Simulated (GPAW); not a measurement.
Records of electronic-structure calculations.

```cif
data_ta16sic7
_symmetry_space_group_name_H-M 'P 1'
_symmetry_Int_Tables_number 1
_cell_length_a 7.3080
_cell_length_b 7.3080
_cell_length_c 7.9406
_cell_angle_alpha 114.937
_cell_angle_beta 114.937
_cell_angle_gamma 94.804
_cell_volume 330.59
loop_
_atom_site_label
_atom_site_type_symbol
_atom_site_fract_x
_atom_site_fract_y
_atom_site_fract_z
_atom_site_occupancy
Ta1 Ta 0.41858 0.58138 0.24801 1
Ta2 Ta 0.90784 0.08973 0.26929 1
Ta3 Ta 0.28842 0.95849 0.49477 1
Ta4 Ta 0.79365 0.46372 0.50523 1
Ta5 Ta 0.63855 0.82044 0.73071 1
Ta6 Ta 0.17057 0.33337 0.75199 1
Ta7 Ta 0.04547 0.68755 0.00000 1
Ta8 Ta 0.54253 0.20845 0.00000 1
Ta9 Ta 0.36145 0.17956 0.26929 1
Ta10 Ta 0.82943 0.66663 0.24801 1
Ta11 Ta 0.20635 0.53628 0.49477 1
Ta12 Ta 0.71158 0.04151 0.50523 1
Ta13 Ta 0.58142 0.41862 0.75199 1
Ta14 Ta 0.09216 0.91027 0.73071 1
Ta15 Ta 0.95453 0.31245 0.00000 1
Ta16 Ta 0.45747 0.79155 0.00000 1
Si17 Si 0.00000 0.00000 0.00000 1
C18 C 0.50000 0.50000 0.00000 1
C19 C 0.87320 0.37657 0.25113 1
C20 C 0.37793 0.87456 0.25113 1
C21 C 0.25050 0.25050 0.50100 1
C22 C 0.74950 0.74950 0.49900 1
C23 C 0.62207 0.12544 0.74887 1
C24 C 0.12680 0.62343 0.74887 1
_calc_subject 'Near-edge structure at the Si K edge of Si on a C site in Ta2C'
_calc_method 'X-ray absorption from dipole matrix elements to empty bands, plane-wave PAW LDA (and 2 further levels or steps)'
_calc_program 'GPAW 26.7.0'
_calc_settings_of_one_run 'absorber element Si, edge K, core hole XCH, cutoff 400 eV, 3×3×3 k-mesh, smearing width 0.1 eV, charge keyword -1 e, hole distance 7.308 Å, k mesh spectrum 4×4×4, empty bands 235, core width tabulated 0.48 eV'
_calc_cost '7 runs, 33 min in all on 4 MPI ranks of Intel Xeon 6975P-C (Granite Rapids), shared host (the runs of this entry)'
_calc_notes 'The mesh is coarse (0.25 Å⁻¹ between points), so small maxima may be mesh ripples.'
_calc_absorber_and_edge 'Si K, atom 17 of the ground-state input (counted from 1)'
_calc_surroundings '2 Ta at 2.33 Å and 4 Ta at 2.36 Å (octahedral; the defect atom itself)'
_calc_highest_intensity_below_16_ev '13.1 eV above the zero, height 1.61'
_calc_photon_energy_of_the_zero_with_the_added_terms '1826.6 eV (raw 1841.5 eV; LDA puts this hole about 8 eV below PBE, itself good to a few eV)'
```

[Logs are printed without paths, hosts, clocks, repeated set-up lines and the standing remarks that a program may print on its own settings, such as how far it seeks lower states.]

[Hosts, paths, dates, database ids (printed as entryN), source tags and the programs' standing remarks are cut or masked in the printed files.]

[Lists of maxima count a maximum above −3 eV only where it reaches 4 % of the highest in the window and stands out from its surroundings by 2 % of it (1.5 % where it reaches 55 %); shoulders and weaker maxima are passed over, and of the rest the first, up to two pre-edge ones and the few strongest are named.]
